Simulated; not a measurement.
```cif
data_ni3ge
_symmetry_space_group_name_H-M 'Pm-3m'
_symmetry_Int_Tables_number 221
_cell_length_a 3.5303
_cell_length_b 3.5303
_cell_length_c 3.5303
_cell_angle_alpha 90.000
_cell_angle_beta 90.000
_cell_angle_gamma 90.000
_cell_volume 44.00
loop_
_atom_site_label
_atom_site_type_symbol
_atom_site_symmetry_multiplicity
_atom_site_Wyckoff_symbol
_atom_site_fract_x
_atom_site_fract_y
_atom_site_fract_z
_atom_site_occupancy
Ge1 Ge 1 a 0.00000 0.00000 0.00000 1
Ni1 Ni 3 c 0.50000 0.50000 0.00000 1
_calc_subject 'Effective band structure of Ni3Ge'
_calc_method 'DFT, LDA, plane-wave PAW, default files, scalar-relativistic'
_calc_program 'unnamed code'
_calc_settings 'cutoff 420 eV, 10×10×10 k-mesh, Fermi-Dirac occupations, smearing width 0.05 eV, collinear spin, photon energies (21.2, 150, 1486.7, 2984.3, 8047.8) eV, gaussian fwhm 0.1 eV, lorentzian fwhm at zero 0.1 eV, lorentzian slope 0.03 eV per eV, sample temperature 300 K, light linear, analyser angle 54.7 deg from the beam (unpolarised) or the polarisation (linear), emission gaussian fwhm 0.8 eV, DOS k mesh 14×14×14, DOS method tetrahedron, spectral half width 0.05 eV, supercell matrix ([-1, 1, 1], [1, -1, 1], [1, 1, -1]), paw, starting moments 0 1 1 1 μB'
_calc_cost '1 run, 24 s in all on 2 threads of Arm Neoverse V2, shared host (the runs of this entry)'
_calc_notes 'The program’s warnings: seeded moment not kept. At 1486.7 eV the valence spectrum has its highest listed peaks within 13 eV at 0.3 eV (Ni 3d), 1.2 eV (Ni 3d), 2.2 eV (Ni 3d), 3.0 eV (Ni 3d) and 3.8 eV (Ni 3d), and the deeper Ge 3d line at 24.8 eV is higher still (without the spin–orbit splitting that a measurement shows).'
_calc_least_gap_of_the_main_run_on_its_meshes_and_path 'under 0.05 eV or none'
_calc_weight_of_the_stored_levels_near_the_edges_6_ev_each_way_at_most_held_by_levels_of_under_half_a_state '51 %, in 20.6 levels a point'
_calc_strongest_listed_peak_within_13_ev_of_the_zero_at_1486p7_ev '1.2 eV binding, mostly Ni 3d'
_calc_strongest_listed_peak_within_13_ev_of_the_zero_at_21p2_ev '1.2 eV binding, mostly Ni 3d'
_calc_ni_3d_centre_of_the_filled_part '-2.08 eV (8.9 states an atom)'
```

[Logs are printed without paths, hosts, clocks, repeated set-up lines and the standing remarks that a program may print on its own settings, such as how far it seeks lower states.]

[Hosts, paths, dates, database ids (printed as entryN), source tags and the programs' standing remarks are cut or masked in the printed files.]

[Maps of the electrostatic potential energy from the program leave out the sawtooth potential of an applied field or a dipole correction, so their vacuum need not be flat; work functions include it.]
